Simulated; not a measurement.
# Al2O3 (Corundum): a band-gap study from PBE to G0W0 at the band limit, part 2 of 3

Aim: a best estimate of the quasiparticle gap of Al2O3 (Corundum), with each correction and its cost laid out.

Density functionals, hybrids, G0W0, plane waves, PAW. Known limits of the many-body steps: not at the basis limit.

So far. Step 4 (r2SCAN): The gap stands +0.90 eV against PBE. Step 5 (HSE06): The gap stands +1.86 eV against PBE.

In doubt: masses and optical values from hybrid runs of this build are listed as unsure (step 11), which bears on the screening that GW takes from such a start.

**6. PBE0**

PBE0 keeps its quarter of exact exchange at all distances, which suits crystals with ε∞ near 4 best.

This step: DFT, PBE0, plane waves, PAW.

input.yaml

```yaml
crystal:
  lattice:
    - [2.38025, 1.3742379782, 4.3318666667]
    - [-2.38025, 1.3742379782, 4.3318666667]
    - [0.0, -2.7484759565, 4.3318666667]
  atoms:
    - { symbol: Al, position: [0.35216, 0.35216, 0.35216] }
    - { symbol: Al, position: [0.14784, 0.14784, 0.14784] }
    - { symbol: Al, position: [0.64784, 0.64784, 0.64784] }
    - { symbol: Al, position: [0.85216, 0.85216, 0.85216] }
    - { symbol: O, position: [0.55668, 0.94332, 0.25] }
    - { symbol: O, position: [0.25, 0.55668, 0.94332] }
    - { symbol: O, position: [0.94332, 0.25, 0.55668] }
    - { symbol: O, position: [0.44332, 0.05668, 0.75] }
    - { symbol: O, position: [0.75, 0.44332, 0.05668] }
    - { symbol: O, position: [0.05668, 0.75, 0.44332] }
kpoints:
  mp_grid: { grid: [4, 4, 4] }
  band_path:
    path:
      - [0.0, 0.0, 0.0]
      - [0.5, 0.5, 0.5]
      - [0.7662395206, 0.2337604794, 0.5]
      - [0.5, -0.2337604794, 0.2337604794]
      - [0.5, 0.0, 0.0]
      - [0.3668802397, -0.3668802397, 0.0]
      - [0.6331197603, 0.0, 0.3668802397]
      - [0.5, 0.0, 0.5]
    npoints: 1
hamiltonian:
  xc: pbe0
scf:
  occupations: { method: fixed }
  n_extra_bands: 7
output:
  forces: true
  stress: true
  eigenvalues: true
```

Started as:

```
$ dft run input.yaml --threads 3 --pin off --max-ram 64512MiB --backend cuda --events-out ev --progress --plain --runs-dir out --devices 1 --max-vram 24GiB  # rebuilt from the run's record
```

Numbers of over 12 decimals in the logs are rounded to 6 here.

What it wrote:

```text
[...]
GPUs: using 1 of 1 available (devices: 1).
[...]
GPU FFT provider: cuFFT
GPU libraries: cuBLAS 13.8.1, cuFFT 12.4.0, cuSOLVER 12.3.2
Crystal: 10 atoms, lattice volume = 85.018 Å³
Basis set: ecut = 420 eV, 1653 PW (Γ), exchange–correlation on 72×72×72 points (8 copies of the dense FFT grid, shifted against one another)
[...]
--- Band table (eV; the first three rows and the last of 13) ---
  k-point 0: bands = [... 20 lower, 5.4743, 6.0172, 6.0172, 6.0762, 14.9071, 17.9038, 19.7210, 20.4302, ... 3 higher]
  k-point 1: bands = [... 20 lower, 5.2009, 5.5511, 5.8846, 5.9365, 16.2190, 18.9332, 18.9758, 19.6307, ... 3 higher]
  k-point 2: bands = [... 20 lower, 5.0397, 5.0397, 5.7394, 5.7394, 18.2969, 18.2969, 18.5081, 18.5081, ... 3 higher]
  k-point 12: bands = [... 20 lower, 5.6380, 5.6380, 5.6380, 5.6380, 17.4738, 17.4738, 19.9285, 19.9285, ... 3 higher]
[key lines of the parts left out:]
Free energy (F): -5572.223029 eV
Fermi energy:    6.076154 eV
P = ⅓ Tr σ = -1.1900 GPa (-11.900 kbar)
```

It took 19 s on 1 × NVIDIA H100 80GB HBM3 (shared by 3 runs) with 3 threads of AMD EPYC 7R13 (Zen 3), shared host; peak memory 1.8 GiB.

This step gave:

```
gap                  : 8.831 eV
valence top at       : Γ
conduction bottom at : Γ
least direct gap     : 8.831 eV
```

The gap stands +2.61 eV against PBE.

**7. DDH-PBE0**

Here the share of exact exchange is set once to one over ε∞ of the semilocal ground state, the screening that GW applies at long range.

This step: DFT, dielectric-dependent PBE0 (fraction 1/eps_inf of PBE), plane waves, PAW.

Edit input.yaml of step 6 so:

```diff
@@ -16,2 +16,3 @@
     - { symbol: O, position: [0.05668, 0.75, 0.44332] }
+  host: atoms
 kpoints:
@@ -30,3 +31,6 @@
 hamiltonian:
-  xc: pbe0
+  xc:
+    exchange: pbe
+    correlation: pbe
+    exx: { coeff: inverse_dielectric }
 scf:
```

What it wrote:

```text
[...]
the fraction of exact exchange is that of a crystal of Al4O6
GPUs: using 1 of 1 available (devices: 1).
[...]
a weight of exact exchange comes from the crystal, and the text's number only plans the run
Solving k-mesh 4×4×4 for the fraction of exact exchange
[...]
--- Band table (eV; the first three rows and the last of 13) ---
  k-point 0: bands = [... 20 lower, 5.0492, 5.6121, 5.6121, 5.6746, 15.1343, 18.1388, 20.0063, 20.6982, ... 3 higher]
  k-point 1: bands = [... 20 lower, 4.7743, 5.1326, 5.4748, 5.5292, 16.4576, 19.1964, 19.2268, 19.8821, ... 3 higher]
  k-point 2: bands = [... 20 lower, 4.6096, 4.6096, 5.3239, 5.3239, 18.5439, 18.5439, 18.7739, 18.7739, ... 3 higher]
  k-point 12: bands = [... 20 lower, 5.2241, 5.2241, 5.2241, 5.2241, 17.7202, 17.7202, 20.1804, 20.1804, ... 3 higher]
[key lines of the parts left out:]
Free energy (F): -5572.903387 eV
Fermi energy:    5.674564 eV
P = ⅓ Tr σ = -3.1052 GPa (-31.052 kbar)
```

The job ended after 29 s (1 × NVIDIA H100 80GB HBM3 (shared by 3 runs) with 3 threads; peak memory 1.9 GiB; 53 s of CPU time).

Numbers from this step:

```
gap                     : 9.460 eV
valence top at          : Γ
conduction bottom at    : Γ
least direct gap        : 9.460 eV
exact-exchange fraction : 0.3088
```

The gap stands +3.24 eV against PBE; the share of exchange is 0.309, one over an ε∞ of 3.2.

**8. Dielectric tensor**

ε∞ sets how strongly the crystal screens. Perturbation theory gives it with local fields and without a sum over empty bands.

This step: dielectric response by perturbation theory, PBE, plane waves, PAW.

input.yaml

```yaml
crystal:
  lattice:
    - [2.38025, 1.3742379782, 4.3318666667]
    - [-2.38025, 1.3742379782, 4.3318666667]
    - [0.0, -2.7484759565, 4.3318666667]
  atoms:
    - { symbol: Al, position: [0.35216, 0.35216, 0.35216] }
    - { symbol: Al, position: [0.14784, 0.14784, 0.14784] }
    - { symbol: Al, position: [0.64784, 0.64784, 0.64784] }
    - { symbol: Al, position: [0.85216, 0.85216, 0.85216] }
    - { symbol: O, position: [0.55668, 0.94332, 0.25] }
    - { symbol: O, position: [0.25, 0.55668, 0.94332] }
    - { symbol: O, position: [0.94332, 0.25, 0.55668] }
    - { symbol: O, position: [0.44332, 0.05668, 0.75] }
    - { symbol: O, position: [0.75, 0.44332, 0.05668] }
    - { symbol: O, position: [0.05668, 0.75, 0.44332] }
kpoints:
  mp_grid: { grid: [6, 6, 6] }
hamiltonian:
  xc: pbe
scf:
  occupations: { method: fixed }
dielectric: {}
```

What it wrote:

```text
GPUs: using 1 of 1 available (devices: 1).
[...]
GPU FFT provider: cuFFT
GPU libraries: cuBLAS 13.8.1, cuFFT 12.4.0, cuSOLVER 12.3.2
Crystal: 10 atoms, lattice volume = 85.018 Å³
Basis set: ecut = 420 eV, 1653 PW (Γ), exchange–correlation on 72×72×72 points (8 copies of the dense FFT grid, shifted against one another)
Bands: 34, of which v1, the nominal top of the filled ones, is band 24 counted from 1 (23 counted from 0)
Symmetry: 12 space group operations
k-points: 68 of 216 (irreducible under 2 space group operations, time reversal used)
[...]
GPU buffer pool allocated for 46656 grid points (all kernels)
[...]
SCF iter   1: F=—  HF=-5569.548595 eV  |F-HF|=—  |Δ(HF+E_count)|=         —  Δρ=1.71e-3  dr2=1.20e-3  ethr=1.77e-3  ⟨swp⟩=4.4  Hψ=9299  notcnv=0  defer=491
[...]
SCF iter   7: F=-5569.550868 eV  HF=-5569.550868 eV  |F-HF|=1.46e-11  |Δ(HF+E_count)|=   1.05e-9  Δρ=3.05e-7  dr2=5.33e-11  ethr=1.00e-12  ⟨swp⟩=11.3  Hψ=13610  notcnv=0
SCF 1 converged in 7 iterations: F = -5569.550868 eV  dr2 = 5.33e-11
[...]
the response reads at least the filled bands of the reference SCF and the lowest empty band at each k-point, and that SCF's band table does not vouch for those bands. The notice of the band table in this run's record says why
[...]
DFPT response loops at Γ: preconditioner auto → none (the input reference at scf.mixing.eps_inf says where Resta's filter doesn't serve); β = 0.50; Broyden in place of MSR1
SCF converged after 7 iterations
Free energy (F): -5569.550868 eV
[...]
Internal energy: -5569.550868 eV  (E = F + TS)
E sigma→0 (E₀):  -5569.550868 eV
Fermi energy:    7.750930 eV
[...]
--- Band table (eV; the first three rows and the last of 68) ---
  k-point 0: bands = [... 20 lower, 7.2534, 7.7066, 7.7066, 7.7509, 13.9678, 16.9105, 18.5126, 19.2898, ... 6 higher]
  k-point 1: bands = [... 20 lower, 7.0658, 7.4032, 7.6666, 7.7001, 14.5977, 17.4177, 18.0775, 18.9780, ... 6 higher]
  k-point 2: bands = [... 20 lower, 6.9074, 7.1998, 7.5192, 7.5646, 15.9118, 17.5684, 17.9221, 18.2813, ... 6 higher]
  k-point 67: bands = [... 20 lower, 7.3683, 7.3683, 7.3683, 7.3683, 16.4293, 16.4293, 18.8590, 18.8590, ... 6 higher]
--- Dielectric response (ions clamped): 2 representative field directions + reference, on 68 of 216 k-points (Σ response iterations 15) ---
  k mesh reduced under 2 symmetry operations, with k and −k counted as one. Each operation leaves every solved perturbation unchanged. A smaller set is not considered because the run solves the response to a homogeneous field
  ε∞ (high-frequency dielectric tensor):
        3.248743     0.000000     0.000000
       -0.000000     3.248743     0.000000
       -0.000000     0.000000     3.216415
  Born effective charges Z* (e; rows j = field, columns β = displacement):
    site 0:
         2.98072   -0.03362   -0.00000
         0.03362    2.98072    0.00000
         0.00000    0.00000    2.94856
    site 1:
         2.98072    0.03362    0.00000
        -0.03362    2.98072    0.00000
[...]
site 2:
[...]
site 3:
[...]
site 4:
[...]
site 5:
[...]
site 6:
[...]
site 7:
[...]
site 8:
[...]
-0.31489   -0.18180   -1.96571
    site 9:
        -1.93745   -0.08608    0.23326
        -0.08608   -2.03684   -0.13467
         0.31489   -0.18180   -1.96571
  Z* charge neutrality: 8.110e-5 e pre-enforcement
  k-mesh period / interband length: 28.6 Å / 1.25 Å = 22.92 at k = (0.0000, 0.0000, 0.0000), direct gap 6.217 eV — 14 or more, which is no proof of convergence
```

The job ended after 14 s (1 × NVIDIA H100 80GB HBM3 (shared by 3 runs) with 3 threads; peak memory 1.5 GiB).

One over ε∞ averages 0.31, somewhat over the quarter of exact exchange in PBE0.

High-frequency dielectric tensor:

```
3.25 0.00 0.00
0.00 3.25 0.00
0.00 0.00 3.22
```

**9. G0W0, 4×4×4 mesh, 125 empty bands, screening to 75 eV**

Now the one-shot GW correction: screening in the RPA, then the self-energy of the levels asked for.

This step: G0W0 on PBE, plane waves, PAW.

Edit input.yaml of step 8 so:

```diff
@@ -17,3 +17,3 @@
 kpoints:
-  mp_grid: { grid: [6, 6, 6] }
+  mp_grid: { grid: [4, 4, 4] }
 hamiltonian:
@@ -22,2 +22,7 @@
   occupations: { method: fixed }
-dielectric: {}
+gw:
+  n_empty_bands: 125
+  ecut_chi: 75.0
+  qp_bands: [v3, c3]
+  qp_kpoints: band_edges
+  screening: { model: contour_deformation }
```

What it wrote:

```text
GPUs: using 1 of 1 available (devices: 1).
[...]
GPU FFT provider: cuFFT
GPU libraries: cuBLAS 13.8.1, cuFFT 12.4.0, cuSOLVER 12.3.2
Crystal: 10 atoms, lattice volume = 85.018 Å³
Basis set: ecut = 420 eV, 1653 PW (Γ)
Bands: 34, of which v1, the nominal top of the filled ones, is band 24 counted from 1 (23 counted from 0)
Symmetry: 12 space group operations
[...]
k-points: 13 of 64
[...]
1    23      7.5967   -26.8143     4.6610   -21.1261  0.8121     6.5623     6.5695  root
[...]
12    24      7.3684   -26.7487     4.6922   -20.9898  0.8114     6.2937     6.3017  root
    12    25     16.4293   -10.5419    -4.0544   -16.2397  0.8481    18.0876    18.0727  root
    12    26     16.4293   -10.5419    -4.0544   -16.2397  0.8481    18.0876    18.0727  root
    12    27     18.8590    -7.1141    -4.3482   -13.0268  0.8570    20.4378    20.4236  root
[key lines of the parts left out:]
SCF converged after 6 iterations
Free energy (F): -5569.550833 eV
Fermi energy:    7.750965 eV
```

Run time: 6.5 s. Hardware: 1 × NVIDIA H100 80GB HBM3 (shared by 3 runs) with 3 threads; peak memory 1.2 GiB.

Numbers from this step:

```
bands summed                                 : 149
RPA ε∞ on this mesh (eigenvalues)            : 3.106, 3.138, 3.138
plane waves in the screening matrix          : 121
G0W0 gap on the mesh                         : 8.581 eV
k of the valence top                         : 0, 0, 0
k of the conduction bottom                   : 0, 0, 0
starting gap on the mesh                     : 6.217 eV
least direct G0W0 gap on the computed points : 8.581 eV
```

The gap on the mesh goes from 6.22 eV to 8.58 eV, a correction of +2.36 eV. Between the two edge states, bare exchange in place of the xc potential would open the gap by 10.78 eV, and correlation takes back 8.41 eV.

**10. G0W0, 4×4×4 mesh, 354 empty bands, screening to 150 eV**

Another rung: the empty bands reach about as high as the screening cutoff, so the two stay in balance.

Edit input.yaml of step 9 so:

```diff
@@ -23,4 +23,4 @@
 gw:
-  n_empty_bands: 125
-  ecut_chi: 75.0
+  n_empty_bands: 354
+  ecut_chi: 150.0
   qp_bands: [v3, c3]
```

What it wrote:

```text
GPUs: using 1 of 1 available (devices: 1).
[...]
GPU FFT provider: cuFFT
GPU libraries: cuBLAS 13.8.1, cuFFT 12.4.0, cuSOLVER 12.3.2
Crystal: 10 atoms, lattice volume = 85.018 Å³
Basis set: ecut = 420 eV, 1653 PW (Γ)
Bands: 34, of which v1, the nominal top of the filled ones, is band 24 counted from 1 (23 counted from 0)
Symmetry: 12 space group operations
[...]
k-points: 13 of 64
[...]
GPU buffer pool allocated for 46656 grid points (all kernels)
[...]
SCF iter   1: F=—  HF=-5569.548618 eV  |F-HF|=—  |Δ(HF+E_count)|=         —  Δρ=1.69e-3  dr2=1.16e-3  ethr=1.77e-3  ⟨swp⟩=5.3  Hψ=1777  notcnv=0  defer=87
[...]
SCF iter   6: F=-5569.550833 eV  HF=-5569.550833 eV  |F-HF|=1.32e-9  |Δ(HF+E_count)|=   2.51e-9  Δρ=2.09e-6  dr2=2.10e-9  ethr=6.81e-11  ⟨swp⟩=10.0  Hψ=2376  notcnv=0
SCF 1 converged in 6 iterations: F = -5569.550833 eV  dr2 = 2.10e-9
[...]
G₀W₀ screening: q 1/13
[... further progress lines ...]
[...]
SCF converged after 6 iterations
Free energy (F): -5569.550833 eV
[...]
Internal energy: -5569.550833 eV  (E = F + TS)
E sigma→0 (E₀):  -5569.550833 eV
Fermi energy:    7.750965 eV
[...]
--- Band table (eV; the first three rows and the last of 13) ---
  k-point 0: bands = [... 20 lower, 7.2534, 7.7066, 7.7066, 7.7510, 13.9678, 16.9106, 18.5127, 19.2898, ... 6 higher]
  k-point 1: bands = [... 20 lower, 6.9864, 7.3014, 7.5967, 7.6382, 15.2220, 17.8162, 17.9062, 18.5498, ... 6 higher]
  k-point 2: bands = [... 20 lower, 6.8416, 6.8416, 7.4771, 7.4771, 17.2217, 17.2217, 17.4052, 17.4052, ... 6 higher]
  k-point 12: bands = [... 20 lower, 7.3684, 7.3684, 7.3684, 7.3684, 16.4293, 16.4293, 18.8590, 18.8590, ... 6 higher]
[...]
0    22      7.7066   -26.9900     4.2029   -21.3928  0.8070     6.2994     6.3123  root
     0    23      7.7066   -26.9900     4.2029   -21.3928  0.8070     6.2994     6.3123  root
     0    24      7.7510   -26.9138     4.1499   -21.3873  0.8077     6.3619     6.3744  root
     0    25     13.9678   -11.3835    -3.9311   -16.6328  0.8504    15.2936    15.2860  root
     0    26     16.9106    -7.9116    -4.3736   -13.5347  0.8556    18.1681    18.1601  root
     0    27     18.5127   -10.0280    -4.6220   -16.4078  0.8458    20.2882    20.2705  root
     1    22      7.3014   -26.5359     4.3385   -20.7076  0.8045     5.7957     5.8116  root
     1    23      7.5967   -26.8143     4.2568   -21.1261  0.8061     6.1512     6.1653  root
     1    24      7.6382   -26.8054     4.2275   -21.1611  0.8065     6.2078     6.2215  root
     1    25     15.2220   -11.9853    -3.9924   -17.4196  0.8435    16.6738    16.6640  root
     1    26     17.8162    -9.4428    -4.4973   -15.5046  0.8492    19.3941    19.3808  root
     1    27     17.9062    -8.6801    -4.4681   -14.5585  0.8481    19.3275    19.3165  root
     2    22      6.8416   -26.1453     4.4392   -20.1231  0.8028     5.2396     5.2586  root
     2    23      7.4771   -26.6211     4.3159   -20.8352  0.8050     5.9919     6.0071  root
     2    24      7.4771   -26.6211     4.3159   -20.8352  0.8050     5.9919     6.0071  root
     2    25     17.2217   -10.6074    -4.3677   -16.4907  0.8401    18.7501    18.7373  root
     2    26     17.2217   -10.6074    -4.3677   -16.4907  0.8401    18.7501    18.7373  root
     2    27     17.4052    -9.2525    -4.4480   -15.1779  0.8504    18.8943    18.8827  root
     3    22      7.1554   -26.3637     4.4169   -20.4132  0.8031     5.6044     5.6219  root
     3    23      7.4871   -26.6781     4.2211   -21.0193  0.8066     6.0353     6.0494  root
     3    24      7.5835   -26.8318     4.2557   -21.1425  0.8062     6.1358     6.1498  root
     3    25     15.4852   -11.9691    -4.0289   -17.4618  0.8424    16.9593    16.9489  root
     3    26     17.8853    -9.5193    -4.5060   -15.6005  0.8488    19.4741    19.4605  root
     3    27     17.9292    -8.6835    -4.4593   -14.5400  0.8470    19.3374    19.3265  root
[...]
9    26     17.2598   -11.6040    -4.4263   -17.6914  0.8374    18.9365    18.9210  root
     9    27     17.5566    -7.6726    -4.3710   -13.3048  0.8523    18.8263    18.8178  root
    12    22      7.3684   -26.7487     4.2949   -20.9898  0.8056     5.8894     5.9044  root
    12    23      7.3684   -26.7487     4.2949   -20.9898  0.8056     5.8894     5.9044  root
    12    24      7.3684   -26.7487     4.2949   -20.9898  0.8056     5.8894     5.9044  root
    12    25     16.4293   -10.5419    -4.2579   -16.2397  0.8439    17.8801    17.8692  root
    12    26     16.4293   -10.5419    -4.2579   -16.2397  0.8439    17.8801    17.8692  root
    12    27     18.8590    -7.1141    -4.5791   -13.0268  0.8560    20.2026    20.1926  root
```

It took 19 s on 1 × NVIDIA H100 80GB HBM3 (shared by 3 runs) with 3 threads; peak memory 1.5 GiB.

Numbers from this step:

| Item | Value |
| --- | --- |
| bands summed | 378 |
| RPA ε∞ on this mesh (eigenvalues) | 3.063, 3.091, 3.091 |
| plane waves in the screening matrix | 339 |
| q-points in the mesh | 64 |
| G0W0 gap on the mesh | 8.912 eV |
| k of the valence top | 0, 0, 0 |
| k of the conduction bottom | 0, 0, 0 |
| starting gap on the mesh | 6.217 eV |
| Z at the valence top | 0.8077 |
| Z at the conduction bottom | 0.8504 |
| least direct G0W0 gap on the computed points | 8.912 eV |

Against the run with 4×4×4 mesh, 125 empty bands, screening to 75 eV, the gap moves by +0.33 eV.

Limits: finite bands, cutoff and mesh. v1 is the top filled band, c1 the lowest empty one. The levels before and after the correction (eV, zero at the valence-band top of each column):

|  | conduction bottom | valence top |
| --- | --- | --- |
| Kohn-Sham | 6.22 | 0.00 |
| G0W0 | 8.91 | 0.00 |

```
             level  occupation  energy (eV)
Kohn-Sham  Γ v3-v2           2       -0.044
Kohn-Sham     Γ v1           2        0.000
Kohn-Sham     Γ c1           0        6.217
Kohn-Sham     Γ c2           0        9.160
Kohn-Sham     Γ c3           0       10.762
     G0W0  Γ v3-v2           2       -0.062
     G0W0     Γ v1           2        0.000
     G0W0     Γ c1           0        8.912
     G0W0     Γ c2           0       11.786
     G0W0     Γ c3           0       13.896
```

How the two edges are built up, in eV (the quasiparticle level is the starting level plus Σx plus Σc less Vxc):

```csv
run,edge,start,Σx,Σc,Vxc,Z,QP
149 bands,valence top,7.75,-26.91,4.58,-21.39,0.81,6.80
149 bands,conduction bottom,13.97,-11.38,-3.83,-16.63,0.86,15.39
378 bands,valence top,7.75,-26.91,4.15,-21.39,0.81,6.37
378 bands,conduction bottom,13.97,-11.38,-3.93,-16.63,0.85,15.29
```

**11. G0W0@HSE06, 4×4×4 mesh, 354 empty bands, screening to 150 eV**

One-shot GW remembers its start. Another functional's orbitals and levels show by how much.

This step: G0W0 on HSE06, plane waves, PAW.

Edit input.yaml of step 10 so:

```diff
@@ -19,3 +19,3 @@
 hamiltonian:
-  xc: pbe
+  xc: hse06
 scf:
```

What it wrote:

```text
GPUs: using 1 of 1 available (devices: 1).
[...]
GPU FFT provider: cuFFT
GPU libraries: cuBLAS 13.8.1, cuFFT 12.4.0, cuSOLVER 12.3.2
Crystal: 10 atoms, lattice volume = 85.018 Å³
Basis set: ecut = 420 eV, 1653 PW (Γ)
Bands: 34, of which v1, the nominal top of the filled ones, is band 24 counted from 1 (23 counted from 0)
Symmetry: 12 space group operations
[...]
k-points: 13 of 64
[...]
1    22      5.9524   -26.5686     3.8773   -22.0488  0.8298     5.3078     5.3099  root
     1    23      6.2831   -26.8302     3.8056   -22.4174  0.8313     5.6741     5.6759  root
[...]
12    24      6.0374   -26.7573     3.8335   -22.2943  0.8309     5.4060     5.4080  root
    12    25     17.1011    -9.9867    -4.0091   -15.0859  0.8656    18.1958    18.1912  root
    12    26     17.1011    -9.9867    -4.0091   -15.0859  0.8656    18.1958    18.1912  root
    12    27     19.5536    -6.8958    -4.2567   -12.1355  0.8756    20.5405    20.5365  root
[key lines of the parts left out:]
Free energy (F): -5570.993534 eV
Fermi energy:    6.471765 eV
```

Elapsed: 39 s, on 1 × NVIDIA H100 80GB HBM3 (shared by 3 runs) with 3 threads; peak memory 1.9 GiB; 57 s of CPU time.

Numbers from this step:

* bands summed: 378
* RPA ε∞ on this mesh (eigenvalues): 2.697, 2.716, 2.716
* plane waves in the screening matrix: 339
* G0W0 gap on the mesh: 9.710 eV
* k of the valence top: 0, 0, 0
* k of the conduction bottom: 0, 0, 0
* starting gap on the mesh: 8.080 eV
* least direct G0W0 gap on the computed points: 9.710 eV

Against the run with 4×4×4 mesh, 354 empty bands, screening to 150 eV on PBE, the gap moves by +0.80 eV, while the start moved by +1.86 eV.

[end of part 2 of 3]

[Paths, hosts, dates, memory and timing lines, banners, echoed tables and standing remarks are left out of the program output.]

[Logs are printed without paths, hosts, clocks, repeated set-up lines and the standing remarks that a program may print on its own settings, such as how far it seeks lower states.]

[Runs of the session that timed out or met a known fault of the program may be left out.]

[Cells called generated may have been cut or substituted from an entry of the Crystallography Open Database or the Materials Project.]

[Hosts, paths, dates, database ids (printed as entryN), source tags and the programs' standing remarks are cut or masked in the printed files.]
